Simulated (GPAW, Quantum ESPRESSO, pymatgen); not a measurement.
# How much do settings move the PBEsol cell of Sn2Pt?, part 2 of 2

The experiment: a structure determination of Sn2Pt (Journal of Alloys Compd. 215 175 1994; from the Crystallography Open Database) gives coordinates of symmetry Fm-3m and, in the standard setting, a = 6.4390 Å; the temperature isn't stated. Of 2 other database entries left by a screen for date, conditions and known doubts (one for each paper, copies merged, outliers from papers on other subjects dropped), 2 agree within 0.3 % on the edges; their volumes differ by -0.7 to -0.3 %. The calculations give a static lattice, without the thermal and zero-point expansion that the measured cell holds, so a cell somewhat smaller than measured can be the better one. The base settings aren't converged: a higher cutoff moves the PBEsol volume by -0.8 %. Before PBEsol is judged against this, how far do numerical settings move its result?

Plane-wave DFT relaxations.

So far. Step 4 (PBEsol, cutoff 735 eV): PBEsol, cutoff 735 eV: volume error -0.6 %, against +0.2 % for PBEsol; the edges move by 0.28 % at most. Step 5 (PBEsol, k-mesh 7×7×7): PBEsol, k-mesh 7×7×7: volume error +0.4 %, against +0.2 % for PBEsol; the edges move by 0.07 % at most.

## 6. PBEsol, k-mesh 12×12×12

Level of this step: DFT, PBEsol, plane waves, GBRV 1.5 ultrasoft potentials, scalar-relativistic, no spin, cell and ions relaxed at zero pressure, no thermal or zero-point expansion (Quantum ESPRESSO).

This run takes the base input with another k-mesh, to see whether the cell has converged in Brillouin-zone sampling.

The input, pw.in:

```
&control
  calculation = 'vc-relax'
  pseudo_dir = './'
  outdir = './tmp'
  disk_io = 'none'
  tstress = .true.
  tprnfor = .true.
  forc_conv_thr = 3.89e-04
  etot_conv_thr = 1.0e-4
  nstep = 60
/
&system
  ibrav = 0
  nat = 3
  ntyp = 2
  ecutwfc = 40
  ecutrho = 240
  occupations = 'smearing'
  smearing = 'fd'
  degauss = 0.00367
/
&electrons
  conv_thr = 1.5e-08
  mixing_beta = 0.4
  electron_maxstep = 120
/
&ions
/
&cell
  press_conv_thr = 0.15
/
ATOMIC_SPECIES
  Sn 118.710 sn_pbesol_v1.4.uspp.F.UPF
  Pt 195.084 pt_pbesol_v1.4.uspp.F.UPF
CELL_PARAMETERS angstrom
  0.00000000 3.21950000 3.21950000
  3.21950000 0.00000000 3.21950000
  3.21950000 3.21950000 0.00000000
ATOMIC_POSITIONS crystal
  Sn 0.25000000 0.25000000 0.25000000
  Sn 0.75000000 0.75000000 0.75000000
  Pt 0.00000000 0.00000000 0.00000000
K_POINTS automatic
  12 12 12 0 0 0
```

On the command line:

```bash
OMP_NUM_THREADS=1 mpirun -n 4 pw.x -nk 4 -in pw.in > pw.x.log
```

Output:

```text
[banner, memory and clock lines left out]
Program PWSCF v.7.5 starts

          URL

     Message from routine setup:
     using ibrav=0 with symmetry is DISCOURAGED, use correct ibrav instead

     G-vector sticks info

     bravais-lattice index     =            0
     lattice parameter (alat)  =       8.6040  a.u.
     unit-cell volume          =     450.3933 (a.u.)^3
     number of atoms/cell      =            3
[...]
Computing stress (Cartesian axis) and pressure

     negative rho (up, down):  1.735E-01 0.000E+00
          total   stress  (Ry/bohr**3)                   (kbar)     P=        0.04
[...]
0.00000000   0.00000025   0.00000000            0.00        0.04        0.00
  -0.00000000  -0.00000000   0.00000025           -0.00       -0.00        0.04

     Message from routine punch:
     Nothing written, as per user request (disk_io='none')

     [... timings left out ...]
[key lines of the parts left out:]
!    total energy              =    -528.47337084 Ry
the Fermi energy is    14.1025 ev
convergence has been achieved in  13 iterations
```

Run time: 75 s. Hardware: 4 MPI ranks of Arm Neoverse V1, shared host; peak memory 0.39 GiB.

Conventional cell: a = 6.4464 Å (+0.12 %); volume 22.324 Å³ an atom.

PBEsol, k-mesh 12×12×12: volume error +0.3 %, against +0.2 % for PBEsol; the edges move by 0.04 % at most.

## 7. PBEsol (QE, PseudoDojo)

Quantum ESPRESSO runs PBEsol again with another set of potentials, PseudoDojo 0.4.1 norm-conserving, and a cutoff of 1143 eV that wasn't tested.

Edit pw.in of step 6 so:

```diff
@@ -15,4 +15,4 @@
   ntyp = 2
-  ecutwfc = 40
-  ecutrho = 240
+  ecutwfc = 84
+  ecutrho = 336
   occupations = 'smearing'
@@ -32,4 +32,4 @@
 ATOMIC_SPECIES
-  Sn 118.710 sn_pbesol_v1.4.uspp.F.UPF
-  Pt 195.084 pt_pbesol_v1.4.uspp.F.UPF
+  Sn 118.710 Sn.upf
+  Pt 195.084 Pt.upf
 CELL_PARAMETERS angstrom
@@ -43,2 +43,2 @@
 K_POINTS automatic
-  12 12 12 0 0 0
+  9 9 9 0 0 0
```

Output:

```text
[banner, memory and clock lines left out]
Program PWSCF v.7.5 starts

          URL

     Message from routine setup:
     using ibrav=0 with symmetry is DISCOURAGED, use correct ibrav instead

     G-vector sticks info

     bravais-lattice index     =            0
     lattice parameter (alat)  =       8.6040  a.u.
     unit-cell volume          =     450.3933 (a.u.)^3
     number of atoms/cell      =            3
[...]
Total force =     0.000000     Total SCF correction =     0.000000

     Computing stress (Cartesian axis) and pressure

          total   stress  (Ry/bohr**3)                   (kbar)     P=       -0.08
[...]
-0.00000000  -0.00000056  -0.00000000           -0.00       -0.08       -0.00
  -0.00000000  -0.00000000  -0.00000056           -0.00       -0.00       -0.08

     Message from routine punch:
     Nothing written, as per user request (disk_io='none')

     [... timings left out ...]
[key lines of the parts left out:]
!    total energy              =    -575.73585707 Ry
the Fermi energy is    14.4310 ev
convergence has been achieved in  11 iterations
```

It took 2.1 min on 4 MPI ranks; peak memory 0.46 GiB; 8.3 min of CPU time.

Conventional cell: a = 6.4589 Å (+0.31 %); volume 22.455 Å³ an atom.

PBEsol (QE, PseudoDojo): volume error +0.9 %, against +0.2 % for PBEsol; the edges move by 0.23 % at most; the base run's own cutoff isn't converged, which accounts for part at most of it.

## 8. All runs together

| run | Δa (%) | ΔV (%) | wall time |
| --- | --- | --- | --- |
| PBEsol | +0.08 | +0.2 | 46 s |
| PBEsol, k-mesh 4×4×4 | +0.07 | +0.2 | 15 s |
| PBEsol, cutoff 735 eV | -0.20 | -0.6 | 87 s |
| PBEsol, k-mesh 7×7×7 | +0.15 | +0.4 | 30 s |
| PBEsol, k-mesh 12×12×12 | +0.12 | +0.3 | 75 s |
| PBEsol (QE, PseudoDojo) | +0.31 | +0.9 | 2.1 min |

Quantum ESPRESSO times are on 4 MPI ranks of Arm Neoverse V1, shared host.

## 9. Outcome

```yaml
measured_volume: 22.247 Å³ an atom
pbesol_base_settings: 22.300 Å³ an atom (+0.2 %)
range_over_the_runs_of_the_table: -0.6 to +0.9 %
```

**Reading.** Among the runs of the table, settings and potentials move the PBEsol volume by 0.8 points at most (PBEsol, cutoff 735 eV) and single edges by 0.28 %, against a volume error of +0.2 % in the base run. A denser mesh and a higher cutoff move no edge by more than 0.28 %, so the base run isn't converged beyond that, and a plateau wasn't shown. The change in volume isn't small beside the error itself, so the nearness to experiment shouldn't be read finely. With other potentials the volume differs by +0.7 points (PBEsol (QE, PseudoDojo)); against the run at the higher cutoff the differences are +1.5 points. For PBEsol (QE, PseudoDojo), the base run's own cutoff isn't converged, which accounts for part at most of it. Thermal and zero-point motion add to the measured volume, from a few tenths of a percent in stiff or open networks to a few percent in soft salts, soft metals and crystals of the lightest elements. A static lattice lacks it, so the fair target lies below the measured volume, by an amount that wasn't calculated. The other entries differ from the reference by up to 0.7 % in volume. No run shown here has spin-orbit coupling, which can matter for elements this heavy. The series held 10 more runs that this account leaves out, of which 2 used unsound settings on purpose. Their results may lie outside the ranges given here.

[Logs are printed without paths, hosts, clocks, repeated set-up lines and the standing remarks that a program may print on its own settings, such as how far it seeks lower states.]

[Hosts, paths, dates, database ids (printed as entryN), source tags and the programs' standing remarks are cut or masked in the printed files.]

[Quantum ESPRESSO's closing line is left out.]
